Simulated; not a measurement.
# The vacancy V_Zn in KZnF3 (Pm-3m) at charge +1, part 2 of 2

How does the lattice of KZnF3 (Pm-3m) respond to V_Zn at charge +1, and which states lie at the filling edge? The model is a cell of 40 host atoms with 1 Zn taken out.

Plane-wave PAW DFT, PBEsol; relaxation and single points of a defect supercell at fixed charge in a uniform background.

So far: The structure; Relaxing the atoms, PBEsol.

### 3. Single point on the relaxed structure

Level of this step: plane-wave PAW DFT, PBEsol; single point of a charged defect supercell on the structure relaxed with PBEsol.

This run also reports how far each state near the gap is spread, and the spin density at the nuclei.

qp1_M3.point/input.yaml reads:

```yaml
crystal:
  checkpoint: "../qp1_M3.relax_smeared.run"
  host: checkpoint
total_charge: 1
basis:
  ecutwfc: 420
  xc_grid: 2
hamiltonian:
  xc: pbesol
kpoints:
  mp_grid: { grid: [1, 1, 1], shift: [0.25, 0.25, 0.25] }
magnetization:
  spin_polarized: true
  initial_magnetization: 3
  spin_locking: { lock_magnetization: hard }
scf:
  occupations: { method: fermi_dirac, width: 0.01 }
  max_iter: 100
output:
  forces: true
  eigenvalues: true
  charged_corrections:
    epsilon: 2.43
    static_epsilon: 9.94
    defect_position: [0.75, 0.25, 0.25]
  eigenstates: { localisation: true }
  populations: true
  efg: {}
  band_densities: [{ bands: [v1, v1] }, { bands: [c1, c1] }]
  write_density: true
  write_potential: true
  volumetric_format: npy
  elf: true
checkpoint:
  read: "../qp1_M3.relax_smeared.run"
  write: "../qp1_M3.point.run"
  compress: false
  write_wavefunctions: false
  write_every: 100000
```

Command:

```bash
dft run input.yaml --threads 4 --pin off --max-ram 6594MiB --backend cpu --events-out ev --progress --plain --runs-dir out
```

Numbers of over 12 decimals in the logs are rounded to 6 here.

Output:

```text
[...]
crystal.checkpoint: the structure is that of <dir>, a `relax` run, at its step 14: its result, under pbesol at a charge of 1 e; 39 atoms read, 0 with a starting moment; crystal.structure_sha256 for this input is
[...]
Crystal: 39 atoms, lattice volume = 532.195 Å³
Basis set: ecut = 420 eV, 10395 PW (Γ), exchange–correlation on 120×120×120 points (8 copies of the dense FFT grid, shifted against one another)
Bands: 202, of which v1, the nominal top of the filled ones, is band 162 counted from 1 (161 counted from 0)
Symmetry: 1 space group operations
[...]
k-points: 1
[...]
Stability of the state it starts from, as read at its close in the collinear treatment: not read negative (Ritz values of 1 − χ₀K, real part plus size of imaginary part, from 1.0 to 1.2, by its mixing steps under no symmetry); [...]
Starting moments: Σ|m| = 3 μB on 39 of 39 sites; this step starts from the density that it was given
[...]
SCF iter   1: F=—  HF=-54336.677139 eV  |F-HF|=—  |Δ(HF+E_count)|=         —  Δρ=5.92e-7 (↑2.57e-7 ↓5.92e-7)  dr2=2.46e-9  dr2_m=3.61e-10  M=3.000 μB ∫|m|=3.242 μB  β_m=0.30  ethr=2.41e-12  ⟨swp⟩=3.0  Hψ=1000  notcnv=0
[...]
spin=Collinear: Kerker preconditioning applied to the charge; magnetization (m = ρ↑ − ρ↓) channel mixes plain (no charge-response kernel on spin).
SCF iter   2: F=-54336.677139 eV  HF=-54336.677139 eV  |F-HF|=2.43e-9  |Δ(HF+E_count)|=  3.71e-10  Δρ=9.17e-7 (↑1.95e-7 ↓9.17e-7)  dr2=4.09e-9  dr2_m=1.06e-9  M=3.000 μB ∫|m|=3.242 μB  ethr=1.00e-12  ⟨swp⟩=5.5  Hψ=1581  notcnv=0
SCF 1 converged in 2 iterations: F = -54336.677139 eV  dr2 = 4.09e-9
[...]
SCF converged after 2 iterations
[...]
Magnetization: 3.0000 μB (163.0000 up, 160.0000 down)
Absolute magnetization: 3.2514 μB (∫|ρ↑−ρ↓|, with the PAW one-centre terms)
[...]
Per-site moments (μB) at R_I (Å): [(-0.000693403, 1.133700), (0.181315, 0.756226), (0.124464, 0.756226), [... 36 left out ...]
Free energy (F): -54336.677139 eV
[...]
Internal energy: -54336.663407 eV  (E = F + TS)
E sigma→0 (E₀):  -54336.670273 eV
Entropy (-TS):   -0.013731 eV (-0.352 meV/atom)
Fermi energy:    2.794994 (↑ 5.631691, ↓ 2.793861) eV
[...]
--- Forces (eV/Å), atoms counted from 1 ---
  atom   1  K      0.00255367    -0.00087837     0.00060372
  atom   2  Zn    -0.00894448     0.00095424     0.00032227
  atom   3  F     -0.00652492    -0.01266226    -0.00056266
  [... 7 atoms left out ...]
  atom  11  K      0.00808763     0.00157258     0.00044010
  [... 10 atoms left out ...]
  atom  22  F      0.00068301     0.01445213    -0.00035979
  atom  23  F      0.01167790    -0.00090640    -0.00037719
  atom  24  F      0.00034991     0.00012287    -0.01705949
  atom  25  K     -0.00273942    -0.00709963     0.00067571
  [... 3 atoms left out ...]
  atom  29  F     -0.00028416     0.00038063     0.01714703
  atom  30  K     -0.00162259     0.00164059    -0.00529702
  [... 2 atoms left out ...]
  atom  33  F     -0.01320914     0.00452016    -0.00277532
  [... 1 atom left out ...]
  atom  35  K     -0.00099428     0.00247059     0.00528621
  [... 4 atoms left out ...]
  max |Σ_I F_I| component: 1.92e-5 eV/Å
--- PAW observables at the nuclei: V_zz in 10²¹ V/m², potentials from the cell's mean, atoms counted from 1 ---
  [... 4 lines on atoms farther from the defect left out ...]
  atom   3  F  V_zz =   +14.307399   η = 0.0062   by run symmetry: allowed
            electrostatic potential = -736.495585 V   contact ρ = 3110.437317 e/Å³   contact ρ_s (e/Å³): all electrons +0.030405, valence +0.276911
  [... 14 lines on atoms farther from the defect left out ...]
  atom  11  K  V_zz =    -0.424372   η = 0.2268   by run symmetry: allowed
[...]
atom  22  F  V_zz =   +14.260380   η = 0.0062   by run symmetry: allowed
[...]
atom  23  F  V_zz =   +14.296169   η = 0.0064   by run symmetry: allowed
[...]
atom  24  F  V_zz =   +14.349840   η = 0.0020   by run symmetry: allowed
[...]
atom  25  K  V_zz =    -0.421983   η = 0.2332   by run symmetry: allowed
[...]
atom  29  F  V_zz =   +14.353334   η = 0.0023   by run symmetry: allowed
[...]
atom  30  K  V_zz =    -0.428046   η = 0.2353   by run symmetry: allowed
[...]
atom  33  F  V_zz =   +14.262789   η = 0.0063   by run symmetry: allowed
[...]
atom  35  K  V_zz =    -0.428503   η = 0.2230   by run symmetry: allowed
[...]
--- Charged-cell corrections in eV (Makov–Payne, q = +1.000 e, ε = 2.430 of the electrons, 9.940 with the ions) ---
[...]
E_corr1          = +1.037362  (monopole, q²α_M/2εL)
  F Makov-Payne    = n/a  (the rows are of the electrons' constant alone; dft place-levels tells what screens the charge)
[...]
--- Band table (eV) ---
[...]
--- Löwdin populations: 39 sites ---
  site symbol       q [e]    m [muB]
     0      K      8.1861    -0.0016
     1     Zn     10.3069     0.1556
     2      F      7.6134     0.1415
  [... 7 atoms left out ...]
    10      K      8.1861    -0.0016
  [... 10 atoms left out ...]
    21      F      7.6141     0.1405
    22      F      7.6135     0.1413
    23      F      7.6125     0.1437
    24      K      8.1861    -0.0016
  [... 3 atoms left out ...]
    28      F      7.6124     0.1438
    29      K      8.1861    -0.0016
  [... 2 atoms left out ...]
    32      F      7.6140     0.1405
  [... 1 atom left out ...]
    34      K      8.1861    -0.0016
  [... 4 atoms left out ...]
  spilling = 0.004450 (of n_electrons = 323.000000)
--- Band densities, each state counted as filled ---
  window                                       electrons  max residual (eV)  cut levels
  bands: [v1, v1]                    1.000000 + 1.000000             1.1e-5           0
  bands: [c1, c1]                    1.000000 + 1.000000             1.6e-5           0
```

Wall time 14 s (4 threads of Arm Neoverse V1, shared host); peak memory 1.3 GiB.

From eigenstates.tsv, first k-point; energies on the run's zero. The participation number counts the atoms that a state is spread over, of 39; bands count from 0.

```csv
spin,band,energy (eV),occupation,participation,largest share on,share
down,155,2.126,1.00,10.5,F3,0.14
down,156,2.140,1.00,11.7,F3,0.12
down,157,2.657,1.00,19.7,Zn26,0.08
down,158,2.761,0.96,18.5,Zn12,0.10
down,159,2.784,0.72,13.1,Zn17,0.11
down,160,2.801,0.32,17.2,Zn17,0.12
down,161,3.144,0.00,13.0,Zn26,0.17
down,162,3.151,0.00,13.6,Zn2,0.13
down,163,8.551,0.00,27.6,Zn17,0.09
down,164,9.998,0.00,19.7,Zn12,0.16
down,165,10.022,0.00,20.1,Zn7,0.12
up,157,2.295,1.00,20.2,Zn2,0.08
up,158,2.523,1.00,19.3,Zn12,0.09
up,159,2.530,1.00,15.0,Zn17,0.13
up,160,2.555,1.00,12.8,Zn17,0.10
up,161,2.747,1.00,14.6,Zn26,0.15
up,162,2.764,1.00,14.1,Zn2,0.11
up,163,8.498,0.00,27.3,Zn17,0.09
up,164,9.920,0.00,19.5,Zn12,0.16
up,165,9.946,0.00,19.9,Zn7,0.12
up,166,10.298,0.00,16.2,Zn17,0.19
up,167,11.082,0.00,21.5,Zn31,0.11
```

Löwdin populations of the atoms near the centre, and their excess over far atoms of the same element, which can also hold differences between inequivalent host sites (the log counts sites from 0):

```csv
atom,distance from the centre (Å),electrons,excess
F29,2.21,7.612,-0.059
F33,2.22,7.614,-0.057
F22,2.22,7.614,-0.057
F24,2.22,7.613,-0.059
F3,2.22,7.613,-0.058
F23,2.22,7.614,-0.058
K35,3.35,8.186,-
K11,3.35,8.186,-
```

The largest moments in the atoms' spheres: Zn2 0.18, Zn26 0.18, Zn31 0.18, F29 0.13, F24 0.13, F3 0.12 μB.

Contact couplings A = (2/3) μ0 ge μB gN μN ρs / (2S h), for each element's most abundant magnetic isotope:

```csv
atom,isotope,distance from the centre (Å),contact spin density (e/Å³),A (MHz)
F15,19F,6.10,0.0495,10.3
F20,19F,6.09,0.0494,10.3
Zn17,67Zn,7.01,-0.731,-10.1
Zn36,67Zn,5.73,-0.719,-10.0
Zn7,67Zn,5.73,-0.717,-9.9
Zn12,67Zn,5.73,-0.637,-8.8
Zn26,67Zn,4.05,-0.596,-8.2
F5,19F,4.54,0.0386,8.0
F39,19F,4.54,0.0386,8.0
F34,19F,4.54,0.0384,8.0
```

Spin density in the ac plane at fractional y = 0.250, through the centre, with atoms of Zn and F within 0.45 Å of it.

Values in e/Å³, 12 rows by 16 columns, each cell a mean:
```
0.00 0.00 0.00 0.05 0.11 0.01 0.00 0.00 0.00 0.00 0.00 0.10 0.22 0.01 0.00 0.00
0.00 0.00 0.00 0.00 0.01 0.00 0.00 0.00 0.00 0.00 0.00 0.01 0.03 0.00 0.00 0.00
0.09 0.04 0.00 0.12 0.22 0.02 0.01 0.09 0.10 0.02 0.00 0.18 0.36 0.02 0.01 0.09
0.04 0.02 0.00 0.06 0.12 0.01 0.01 0.04 0.05 0.01 0.00 0.11 0.21 0.01 0.00 0.04
0.00 0.00 0.00 0.01 0.01 0.00 0.00 0.00 0.00 0.00 0.00 0.03 0.06 0.00 0.00 0.00
0.00 0.00 0.00 0.06 0.13 0.01 0.00 0.00 0.00 0.00 0.00 0.12 0.26 0.01 0.00 0.00
0.00 0.00 0.00 0.05 0.11 0.01 0.00 0.00 0.00 0.00 0.00 0.06 0.11 0.01 0.00 0.00
0.00 0.00 0.00 0.00 0.01 0.00 0.00 0.00 0.00 0.00 0.00 0.00 0.00 0.00 0.00 0.00
0.19 0.14 0.01 0.21 0.36 0.05 0.05 0.20 0.16 0.02 0.00 0.00 0.00 0.00 0.01 0.11
0.07 0.07 0.01 0.10 0.18 0.02 0.03 0.09 0.09 0.02 0.00 0.00 0.00 0.00 0.01 0.05
0.00 0.00 0.00 0.01 0.01 0.00 0.00 0.00 0.00 0.00 0.00 0.01 0.01 0.00 0.00 0.00
0.00 0.00 0.00 0.06 0.13 0.01 0.00 0.00 0.00 0.00 0.00 0.10 0.17 0.01 0.00 0.00
```
Columns run along a (8.1 Å), rows up along c (8.1 Å). Atoms in or near the plane, at fractional coordinates: Zn at (0.25, 0.25), F at (0.02, 0.25), F at (0.25, 0.00), Zn at (0.25, 0.75), F at (0.00, 0.75), F at (0.25, 0.50), F at (0.48, 0.25), F at (0.75, 0.98), Zn at (0.75, 0.75), F at (0.50, 0.75), F at (0.75, 0.52).

ELF in the ac plane at fractional y = 0.250, through the centre, with atoms of Zn and F within 0.45 Å of it. It is the smooth field of the valence electrons, not physical close to the nuclei.

Ten even steps from '0' (0.00) to '9' (0.82), each cell a mean:
```
00169889710000598689500
00037887300000279897200
53102332103541035552014
98311111138985111111148
89610000159998210001279
68610000168688210001288
99611000159998210001279
97311111137985111111148
53002332003541025653013
00037997400000279897300
00179889720000499689500
00279779720000499899500
00048998500000268997200
21013553101210024552001
87311111136862000100026
99721001269996100000169
78830000288798300000379
78830000288798300000379
99721001179996100000169
76311111036762001110026
21014554101210025652001
00148998500000268997200
00279779820000499899500
```
Columns run along a (8.1 Å), rows up along c (8.1 Å). Atoms in or near the plane, at fractional coordinates: Zn at (0.25, 0.25), F at (0.02, 0.25), F at (0.25, 0.00), Zn at (0.25, 0.75), F at (0.00, 0.75), F at (0.25, 0.50), F at (0.48, 0.25), F at (0.75, 0.98), Zn at (0.75, 0.75), F at (0.50, 0.75), F at (0.75, 0.52).

Electrostatic potential energy in the ac plane at fractional y = 0.250, through the centre, with atoms of Zn and F within 0.45 Å of it. With pseudopotentials it is smooth inside the atoms' cores, unlike the true potential.

Ten even steps from '0' (-40 eV) to '9' (12 eV), each cell a mean:
```
99995004999999971017999
99998558999999984148999
99998778999999987678999
78986446898789875347898
13773113683127841014872
01662002571005740003750
13873113683127852015872
78986446898789875347898
99998878999999987678999
99998448999999983138999
99994004999999971017999
99994003999999983028999
99997226999999997579999
99998888999999999999999
99987667899999999999999
34774224784469999999997
00462002650038999999993
00462002650028999999993
45874224784479999999997
99987667899999999999999
99998778999999999999999
99997226999999997579999
99994003999999982028999
```
Columns run along a (8.1 Å; values clipped at the 3rd and 97th percentile), rows up along c (8.1 Å). Atoms in or near the plane, at fractional coordinates: Zn at (0.25, 0.25), F at (0.02, 0.25), F at (0.25, 0.00), Zn at (0.25, 0.75), F at (0.00, 0.75), F at (0.25, 0.50), F at (0.48, 0.25), F at (0.75, 0.98), Zn at (0.75, 0.75), F at (0.50, 0.75), F at (0.75, 0.52).

### 4. Results

| Quantity | Value |
| --- | --- |
| charge | +1 |
| total moment | 3.00 μB, locked in the input |
| energy gained in the first finished relaxation of this state as set up | 1.50 eV, from the randomly displaced start |
| largest displacement from the ideal sites | 0.19 Å |
| atoms nearest to the centre | F 2.21, F 2.22, F 2.22, F 2.22, F 2.22, F 2.22 Å |
| states at the filling edge | filled in part |
| largest moment in an atom's sphere | 0.18 μB on Zn2; 2 others come within a tenth of that |

At charge +1 the cell relaxes by 1.50 eV from its start (a figure that depends in part on that start) in its first finished relaxation; after the last one (PBEsol) atoms stand up to 0.19 Å from the ideal sites. The energy fell by 1.495 eV from the randomly displaced start; against the sites as typed, F3 ends farthest off, by 0.19 Å, once the mean shift is taken out. Under PBEsol at one point at (¼, ¼, ¼), some levels at the filling edge are filled in part, under a smearing of 0.01 eV. Under PBEsol the spin or a carrier reads as spread out; as far as it is, those hyperfine couplings shrink as the cell grows and aren't those of a centre alone. Fixed occupations did not converge here, and a width of 0.01 eV did. What this leaves open: one k-point off the zone centre stands for the whole zone; the images are only 8.1 Å apart; PBEsol makes the gap too small and tends to spread out bound carriers.

[Logs are printed without paths, hosts, clocks, repeated set-up lines and the standing remarks that a program may print on its own settings, such as how far it seeks lower states.]

[Hosts, paths, dates, database ids (printed as entryN), source tags and the programs' standing remarks are cut or masked in the printed files.]

[A defect's name tells the site on which it was built; relaxed atoms can leave that site.]

[For some hosts the program warned that the k-mesh of the response run may be too coarse for force constants and the static dielectric constant; such warnings are not shown here.]
